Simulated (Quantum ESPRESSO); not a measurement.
# Monolayer H-MoTe2, strain -1 %: surface electronic structure

Aim: the bands that angle-resolved photoemission would see on monolayer H-MoTe2, strain -1 %, and the vacuum level. Spin–orbit coupling is left out of the bands unless a step names it.

Method: DFT, PBEsol, plane waves, ultrasoft GBRV pseudopotentials, scalar-relativistic, in Quantum ESPRESSO 7.5.

### Step 1. The starting structure

It takes space group P6_3/mmc (No. 194, hexagonal). The conventional cell has a = 3.518 Å, b = 3.518 Å, c = 13.974 Å, α = 90.00°, β = 90.00°, γ = 120.00°. Te has 3 Mo at 2.72 Å nearest. Mo has 6 Te at 2.72 Å nearest. Farther neighbours and most contacts between anions are not listed.

As a file:

```cif
data_structure
_symmetry_space_group_name_H-M 'P 1'
_symmetry_Int_Tables_number 1
_cell_length_a 3.5182
_cell_length_b 3.5182
_cell_length_c 13.9736
_cell_angle_alpha 90.000
_cell_angle_beta 90.000
_cell_angle_gamma 120.000
_cell_volume 149.79
loop_
_atom_site_label
_atom_site_type_symbol
_atom_site_fract_x
_atom_site_fract_y
_atom_site_fract_z
_atom_site_occupancy
Te1 Te 0.66667 0.33333 0.37900 1
Te2 Te 0.33333 0.66667 0.87900 1
Te3 Te 0.66667 0.33333 0.12100 1
Te4 Te 0.33333 0.66667 0.62100 1
Mo5 Mo 0.66667 0.33333 0.75000 1
Mo6 Mo 0.33333 0.66667 0.25000 1
```

### Step 2. Projected DOS and spectra

projwfc.x splits the states by atom and shell, which the spectra need, since each shell has its own cross section.

File projwfc.in:

```
&projwfc
  prefix = 'pes'
  outdir = './tmp'
  filpdos = 'pes'
  ngauss = 0
  degauss = 0.00735
  DeltaE = 0.05
  Emin = -19.7
  Emax = 22.3
/
```

Started as:

```
OMP_NUM_THREADS=1 mpirun -n 4 projwfc.x -nk 4 -in projwfc.in > projwfc.out
```

What it wrote:

```text
Program PROJWFC v.7.5 starts

     This program is part of the open-source Quantum ESPRESSO suite
     for quantum simulation of materials; please cite
         "P. Giannozzi et al., J. Phys.:Condens. Matter 21 395502 (2009);
         "P. Giannozzi et al., J. Phys.:Condens. Matter 29 465901 (2017);
         "P. Giannozzi et al., J. Chem. Phys. 152 154105 (2020);
          URL
     in publications or presentations arising from this work. More details at

     Parallel version (MPI & OpenMP), running on       4 processor cores
     Number of MPI processes:                 4
     Threads/MPI process:                     1

     MPI processes distributed on     1 nodes
     K-points division:     npool     =       4
     127896 MiB available memory on the printing compute node when the environment starts

     ./tmp/pes.save/

     IMPORTANT: XC functional enforced from input :
     Exchange-correlation= PBESOL
                           (   1   4  10   8   0   0   0)
     Any further DFT definition will be discarded
     Please, verify this is what you really want

     G-vector sticks info
     --------------------
     sticks:   dense  smooth     PW     G-vecs:    dense   smooth      PW
     Sum         595     499    151                48161    34661    5825

     Using Slab Decomposition

     Gaussian broadening (read from input): ngauss,degauss=   0    0.007350

     Calling projwave ....
     Subspace diagonalization in iterative solution of the eigenvalue problem:
     a serial algorithm will be used

  Problem Sizes
  natomwfc =           42
  nbnd     =           38
  nkstot   =           57
  npwx     =         4361
  nkb      =           88

     Atomic states used for projection
     (read from pseudopotential files):

     state #   1: atom   1 (Te ), wfc  1 (l=0 m= 1)
     state #   2: atom   1 (Te ), wfc  2 (l=1 m= 1)
     state #   3: atom   1 (Te ), wfc  2 (l=1 m= 2)
     state #   4: atom   1 (Te ), wfc  2 (l=1 m= 3)
     state #   5: atom   2 (Te ), wfc  1 (l=0 m= 1)
     state #   6: atom   2 (Te ), wfc  2 (l=1 m= 1)
     state #   7: atom   2 (Te ), wfc  2 (l=1 m= 2)
     state #   8: atom   2 (Te ), wfc  2 (l=1 m= 3)
     state #   9: atom   3 (Te ), wfc  1 (l=0 m= 1)
     state #  10: atom   3 (Te ), wfc  2 (l=1 m= 1)
     state #  11: atom   3 (Te ), wfc  2 (l=1 m= 2)
     state #  12: atom   3 (Te ), wfc  2 (l=1 m= 3)
     state #  13: atom   4 (Te ), wfc  1 (l=0 m= 1)
     state #  14: atom   4 (Te ), wfc  2 (l=1 m= 1)
     state #  15: atom   4 (Te ), wfc  2 (l=1 m= 2)
     state #  16: atom   4 (Te ), wfc  2 (l=1 m= 3)
     state #  17: atom   5 (Mo ), wfc  1 (l=0 m= 1)
     state #  18: atom   5 (Mo ), wfc  2 (l=1 m= 1)
     state #  19: atom   5 (Mo ), wfc  2 (l=1 m= 2)
     state #  20: atom   5 (Mo ), wfc  2 (l=1 m= 3)
     state #  21: atom   5 (Mo ), wfc  3 (l=2 m= 1)
     state #  22: atom   5 (Mo ), wfc  3 (l=2 m= 2)
     state #  23: atom   5 (Mo ), wfc  3 (l=2 m= 3)
     state #  24: atom   5 (Mo ), wfc  3 (l=2 m= 4)
     state #  25: atom   5 (Mo ), wfc  3 (l=2 m= 5)
     state #  26: atom   5 (Mo ), wfc  4 (l=0 m= 1)
     state #  27: atom   5 (Mo ), wfc  5 (l=1 m= 1)
     state #  28: atom   5 (Mo ), wfc  5 (l=1 m= 2)
     state #  29: atom   5 (Mo ), wfc  5 (l=1 m= 3)
     state #  30: atom   6 (Mo ), wfc  1 (l=0 m= 1)
     state #  31: atom   6 (Mo ), wfc  2 (l=1 m= 1)
     state #  32: atom   6 (Mo ), wfc  2 (l=1 m= 2)
     state #  33: atom   6 (Mo ), wfc  2 (l=1 m= 3)
     state #  34: atom   6 (Mo ), wfc  3 (l=2 m= 1)
     state #  35: atom   6 (Mo ), wfc  3 (l=2 m= 2)
     state #  36: atom   6 (Mo ), wfc  3 (l=2 m= 3)
     state #  37: atom   6 (Mo ), wfc  3 (l=2 m= 4)
     state #  38: atom   6 (Mo ), wfc  3 (l=2 m= 5)
     state #  39: atom   6 (Mo ), wfc  4 (l=0 m= 1)
     state #  40: atom   6 (Mo ), wfc  5 (l=1 m= 1)
     state #  41: atom   6 (Mo ), wfc  5 (l=1 m= 2)
     state #  42: atom   6 (Mo ), wfc  5 (l=1 m= 3)

 k =   0.0000000000  0.0000000000  0.0000000000
==== e(   1) =   -50.83886 eV ====
     psi = 0.487*[#  17]+0.487*[#  30]+0.004*[#   2]+0.004*[#   6]+0.004*[#  10]
          +0.004*[#  14]+0.002*[#  26]+0.002*[#  39]
    |psi|^2 = 1.000
==== e(   2) =   -50.83885 eV ====
     psi = 0.485*[#  17]+0.485*[#  30]+0.006*[#   2]+0.006*[#   6]+0.006*[#  10]
          +0.006*[#  14]+0.002*[#  26]+0.002*[#  39]
    |psi|^2 = 1.000
==== e(   3) =   -25.02673 eV ====
     psi = 0.492*[#  18]+0.492*[#  31]+0.002*[#  27]+0.002*[#  40]+0.002*[#   2]
          +0.002*[#   6]+0.002*[#  10]+0.002*[#  14]+0.001*[#   1]+0.001*[#   5]
          +0.001*[#   9]+0.001*[#  13]
    |psi|^2 = 1.000
==== e(   4) =   -25.02671 eV ====
     psi = 0.492*[#  18]+0.492*[#  31]+0.002*[#  27]+0.002*[#  40]+0.002*[#   2]
          +0.002*[#   6]+0.002*[#  10]+0.002*[#  14]+0.001*[#   1]+0.001*[#   5]
          +0.001*[#   9]+0.001*[#  13]
    |psi|^2 = 1.000
==== e(   5) =   -24.89384 eV ====
     psi = 0.247*[#  19]+0.247*[#  20]+0.247*[#  32]+0.247*[#  33]+0.002*[#  28]
          +0.002*[#  29]+0.002*[#  41]+0.002*[#  42]
    |psi|^2 = 1.000
==== e(   6) =   -24.89384 eV ====
     psi = 0.247*[#  19]+0.247*[#  20]+0.247*[#  32]+0.247*[#  33]+0.002*[#  28]
          +0.002*[#  29]+0.002*[#  41]+0.002*[#  42]
    |psi|^2 = 1.000
==== e(   7) =   -24.89383 eV ====
     psi = 0.247*[#  19]+0.247*[#  20]+0.247*[#  32]+0.247*[#  33]+0.002*[#  28]
          +0.002*[#  29]+0.002*[#  41]+0.002*[#  42]
    |psi|^2 = 1.000
==== e(   8) =   -24.89383 eV ====
     psi = 0.247*[#  19]+0.247*[#  20]+0.247*[#  32]+0.247*[#  33]+0.002*[#  28]
          +0.002*[#  29]+0.002*[#  41]+0.002*[#  42]
    |psi|^2 = 1.000
==== e(   9) =    -3.15634 eV ====
     psi = 0.182*[#  26]+0.182*[#  39]+0.156*[#   1]+0.156*[#   5]+0.156*[#   9]
          +0.156*[#  13]+0.004*[#  17]+0.004*[#  30]+0.002*[#  21]+0.002*[#  34]

    |psi|^2 = 1.000
==== e(  10) =    -2.83535 eV ====
     psi = 0.177*[#  26]+0.177*[#  39]+0.152*[#   1]+0.152*[#   5]+0.152*[#   9]
          +0.152*[#  13]+0.006*[#   2]+0.006*[#   6]+0.006*[#  10]+0.006*[#  14]
          +0.005*[#  17]+0.005*[#  30]+0.002*[#  21]+0.002*[#  34]
    |psi|^2 = 0.999
==== e(  11) =    -2.29719 eV ====
     psi = 0.236*[#  27]+0.236*[#  40]+0.128*[#   1]+0.128*[#   5]+0.128*[#   9]
          +0.128*[#  13]+0.004*[#  18]+0.004*[#  31]+0.002*[#   2]+0.002*[#   6]
          +0.002*[#  10]+0.002*[#  14]
    |psi|^2 = 0.999
==== e(  12) =    -1.79462 eV ====
     psi = 0.224*[#  27]+0.224*[#  40]+0.135*[#   1]+0.135*[#   5]+0.135*[#   9]
          +0.135*[#  13]+0.005*[#  18]+0.005*[#  31]
    |psi|^2 = 1.000
==== e(  13) =     3.99347 eV ====
     psi = 0.183*[#   2]+0.183*[#   6]+0.183*[#  10]+0.183*[#  14]+0.061*[#  21]
[...]
+0.027*[#  15]+0.027*[#  16]
[...]
+0.027*[#   4]+0.027*[#   7]+0.027*[#   8]+0.027*[#  11]+0.027*[#  12]
          +0.027*[#  15]+0.027*[#  16]
[...]
+0.003*[#   9]+0.003*[#  13]
[...]
+0.006*[#  26]+0.006*[#  39]+0.001*[#  17]+0.001*[#  30]
[...]
+0.056*[#  35]+0.056*[#  36]
[...]
+0.056*[#  35]+0.056*[#  36]
[...]
+0.051*[#  35]+0.051*[#  36]
[...]
+0.051*[#  35]+0.051*[#  36]
[...]
+0.007*[#  42]
[...]
+0.007*[#  42]
[...]
+0.008*[#  42]
[...]
+0.008*[#  42]
[...]
+0.002*[#   5]+0.002*[#   9]+0.002*[#  13]
[...]
k =   0.0000000000  0.0000000000  0.0629436938
[...]
+0.005*[#  14]+0.002*[#  26]+0.002*[#  39]
[...]
+0.006*[#  14]+0.002*[#  26]+0.002*[#  39]
[...]
+0.002*[#  29]+0.002*[#  41]+0.002*[#  42]
[...]
+0.002*[#  29]+0.002*[#  41]+0.002*[#  42]
[...]
+0.002*[#  29]+0.002*[#  41]+0.002*[#  42]
[...]
+0.002*[#  29]+0.002*[#  41]+0.002*[#  42]
[...]
+0.002*[#  34]
[...]
+0.002*[#   2]+0.002*[#   6]+0.002*[#  10]+0.002*[#  14]
[...]
+0.012*[#   9]+0.012*[#  13]+0.008*[#  17]+0.008*[#  30]
[...]
+0.023*[#   9]+0.023*[#  13]+0.007*[#  17]+0.007*[#  30]
[...]
+0.004*[#  26]+0.004*[#  39]+0.003*[#  18]+0.003*[#  31]
[...]
+0.003*[#  27]+0.003*[#  40]+0.002*[#  18]+0.002*[#  31]
[...]
+0.005*[#  26]+0.005*[#  39]+0.001*[#  17]+0.001*[#  30]
[...]
+0.001*[#  38]
[...]
+0.001*[#  38]
[...]
+0.001*[#   2]+0.001*[#   6]+0.001*[#  10]+0.001*[#  14]
[...]
k =   0.0000000000  0.0000000000 -0.1258873876
[...]
+0.005*[#  14]+0.002*[#  26]+0.002*[#  39]
[...]
+0.002*[#  34]
[...]
+0.002*[#  34]
[...]
+0.001*[#   2]+0.001*[#   6]+0.001*[#  10]+0.001*[#  14]
[...]
+0.001*[#   2]+0.001*[#   6]+0.001*[#  10]+0.001*[#  14]
[...]
+0.017*[#   9]+0.017*[#  13]+0.008*[#  17]+0.008*[#  30]
[...]
+0.017*[#   9]+0.017*[#  13]+0.008*[#  17]+0.008*[#  30]
[...]
+0.003*[#   9]+0.003*[#  13]+0.002*[#  18]+0.002*[#  31]
[...]
+0.005*[#  38]
[...]
+0.005*[#  38]
[...]
+0.005*[#  38]
[...]
+0.005*[#  38]
[...]
k =   0.0000000000  0.0962250449  0.0000000000
[...]
+0.001*[#  36]
[...]
+0.002*[#  42]
[...]
+0.002*[#  42]
[...]
k =   0.0000000000  0.0962250449  0.0629436938
[...]
k =   0.0000000000  0.0962250449 -0.1258873876
[...]
k =   0.0000000000  0.1924500897  0.0000000000
[...]
k =   0.0000000000  0.1924500897  0.0629436938
[...]
+0.002*[#  39]
[...]
+0.002*[#  39]
[...]
+0.002*[#  35]+0.002*[#  36]+0.001*[#  17]+0.001*[#  30]
[...]
+0.003*[#  35]+0.003*[#  36]+0.001*[#  17]+0.001*[#  30]
[...]
+0.010*[#  38]
[...]
+0.002*[#  31]
[...]
+0.009*[#  15]+0
[... cut ...]
 28]+0.004*[#  29]+0.004*[#  41]+0.004*[#  42]

[...]
+0.002*[#  29]+0.002*[#  41]+0.002*[#  42]
[...]
+0.002*[#  42]
[...]
+0.002*[#  42]
[...]
+0.001*[#  36]
[...]
+0.001*[#  36]
[...]
k =   0.2500000000  0.5292377467  0.0000000000
[...]
+0.002*[#   6]+0.002*[#  10]+0.002*[#  14]
[...]
+0.002*[#   6]+0.002*[#  10]+0.002*[#  14]
[...]
psi = 0.247*[#  19]+0.247*[#  20]+0.247*[#  32]+0.247*[#  33]
[...]
psi = 0.247*[#  19]+0.247*[#  20]+0.247*[#  32]+0.247*[#  33]
[...]
+0.002*[#  32]+0.002*[#  33]
[...]
+0.001*[#  12]+0.001*[#  15]+0.001*[#  16]
[...]
+0.002*[#   5]+0.002*[#   9]+0.002*[#  13]
[...]
+0.001*[#   9]+0.001*[#  13]
[...]
+0.001*[#  33]+0.001*[#  39]
[...]
+0.001*[#  20]+0.001*[#  32]+0.001*[#  33]
[...]
+0.002*[#  32]+0.002*[#  33]
[...]
+0.002*[#  32]+0.002*[#  33]
[...]
+0.014*[#   9]+0.014*[#  13]+0.001*[#  18]+0.001*[#  31]
[...]
+0.002*[#   2]+0.002*[#   6]+0.002*[#  10]+0.002*[#  14]
[...]
+0.001*[#   2]+0.001*[#   6]+0.001*[#  10]+0.001*[#  14]
[...]
+0.001*[#  28]+0.001*[#  29]+0.001*[#  41]+0.001*[#  42]
[...]
|psi|^2 = 0.992
==== e(  29) =    11.16806 eV ====
     psi = 0.136*[#  22]+0.136*[#  23]+0.136*[#  35]+0.136*[#  36]+0.042*[#   3]
[...]
+0.042*[#  15]+0.042*[#  16]
    |psi|^2 = 0.888
==== e(  30) =    11.86150 eV ====
     psi = 0.170*[#  24]+0.170*[#  25]+0.170*[#  37]+0.170*[#  38]+0.040*[#   2]
[...]
+0.002*[#  12]+0.002*[#  15]+0.002*[#  16]
    |psi|^2 = 0.962
==== e(  31) =    12.16165 eV ====
     psi = 0.165*[#  24]+0.165*[#  25]+0.165*[#  37]+0.165*[#  38]+0.059*[#   2]
[...]
+0.001*[#   5]+0.001*[#   9]+0.001*[#  13]
    |psi|^2 = 0.974
==== e(  32) =    12.19677 eV ====
     psi = 0.137*[#  22]+0.137*[#  23]+0.137*[#  35]+0.137*[#  36]+0.050*[#   3]
[...]
+0.050*[#  15]+0.050*[#  16]+0.002*[#  27]+0.002*[#  40]
    |psi|^2 = 0.954
==== e(  33) =    13.31244 eV ====
     psi = 0.128*[#  22]+0.128*[#  23]+0.128*[#  35]+0.128*[#  36]+0.084*[#   2]
[...]
+0.002*[#  15]+0.002*[#  16]
    |psi|^2 = 0.943
==== e(  34) =    14.15078 eV ====
     psi = 0.118*[#  22]+0.118*[#  23]+0.118*[#  35]+0.118*[#  36]+0.107*[#   2]
[...]
+0.016*[#   9]+0.016*[#  13]+0.002*[#   3]+0.002*[#   4]+0.002*[#   7]
          +0.002*[#   8]+0.002*[#  11]+0.002*[#  12]+0.002*[#  15]+0.002*[#  16]
          +0.003*[#  27]+0.003*[#  40]
    |psi|^2 = 0.989
==== e(  35) =    14.31461 eV ====
     psi = 0.087*[#  26]+0.087*[#  39]+0.062*[#  28]+0.062*[#  29]+0.062*[#  41]
          +0.062*[#  42]+0.026*[#  24]+0.026*[#  25]+0.026*[#  37]+0.026*[#  38]
          +0.011*[#   3]+0.011*[#   4]+0.011*[#   7]+0.011*[#   8]+0.011*[#  11]
          +0.011*[#  12]+0.011*[#  15]+0.011*[#  16]+0.006*[#   2]+0.006*[#   6]
          +0.006*[#  10]+0.006*[#  14]+0.002*[#   1]+0.002*[#   5]+0.002*[#   9]
          +0.002*[#  13]+0.002*[#  21]+0.002*[#  34]+0.001*[#  17]+0.001*[#  30]

    |psi|^2 = 0.657
==== e(  36) =    14.75141 eV ====
     psi = 0.114*[#  26]+0.114*[#  39]+0.066*[#  28]+0.066*[#  29]+0.066*[#  41]
          +0.066*[#  42]+0.018*[#  24]+0.018*[#  25]+0.018*[#  37]+0.018*[#  38]
          +0.013*[#   3]+0.013*[#   4]+0.013*[#   7]+0.013*[#   8]
```

Run time: 7.3 s. Hardware: 4 MPI ranks of Intel Xeon at 2.50GHz (Skylake/Cascade Lake), shared host.

This step gave:

* zero of energy: valence-band maximum
* gap from the DOS mesh: 0.681 eV
* share of occupied states in no projected shell: 0.0066 of the occupied states in the window

The spectra weight each projected shell by its atomic cross section (Dirac–Hartree–Slater) and angular factor, for linear light with the analyser at 0° from the polarisation. Broadening, on top of any smearing of the DOS itself: a Gaussian of 0.3 eV and a Lorentzian of 0.2 eV plus 0.03 times the binding energy (full widths). Curves are cut 10 eV under the photon energy, above any shell that the free atom's threshold puts out of reach, or at the lower edge of the window: 11.2 eV at 21.2 eV, 14.8 eV at 40.8 eV, 14.8 eV at 1486.7 eV, 14.8 eV at 8047.8 eV and 14.8 eV at 9251.7 eV. Dipole terms alone, which is rough above 3 keV; no background, satellites or final-state effects.

How the area divides among the shells (%):

| shell | 21.2 eV | 40.8 eV | 1486.7 eV | 8047.8 eV | 9251.7 eV |
| --- | --- | --- | --- | --- | --- |
| Mo 4d | 53.1 | 84.0 | 31.5 | 3.6 | 2.8 |
| Te 5s | 0.2 | 2.3 | 25.3 | 51.1 | 53.8 |
| Mo 5s | 0.0 | 0.2 | 1.0 | 1.9 | 1.9 |
| Te 5p | 46.4 | 13.4 | 41.3 | 42.8 | 40.9 |

Cross sections used, in Mb an electron:

| shell | 21.2 eV | 40.8 eV | 1486.7 eV | 8047.8 eV | 9251.7 eV |
| --- | --- | --- | --- | --- | --- |
| Mo 4d | 5.0 | 1.6 | 8.4e-4 | 2.5e-6 | 1.5e-6 |
| Te 5s | 0.034 | 0.053 | 8.4e-4 | 3.3e-5 | 2.5e-5 |
| Mo 5s | 0.022 | 0.027 | 2.2e-4 | 7.6e-6 | 5.6e-6 |
| Te 5p | 1.4 | 0.15 | 6.2e-4 | 1.4e-5 | 9.8e-6 |

[end of part 1 of 5]

[Logs are printed without paths, hosts, clocks, repeated set-up lines and the standing remarks that a program may print on its own settings, such as how far it seeks lower states.]

[Hosts, paths, dates, database ids (printed as entryN), source tags and the programs' standing remarks are cut or masked in the printed files.]

[Maps of the electrostatic potential energy from the unnamed code leave out the sawtooth potential of an applied field or a dipole correction, so their vacuum need not be flat; work functions include it.]
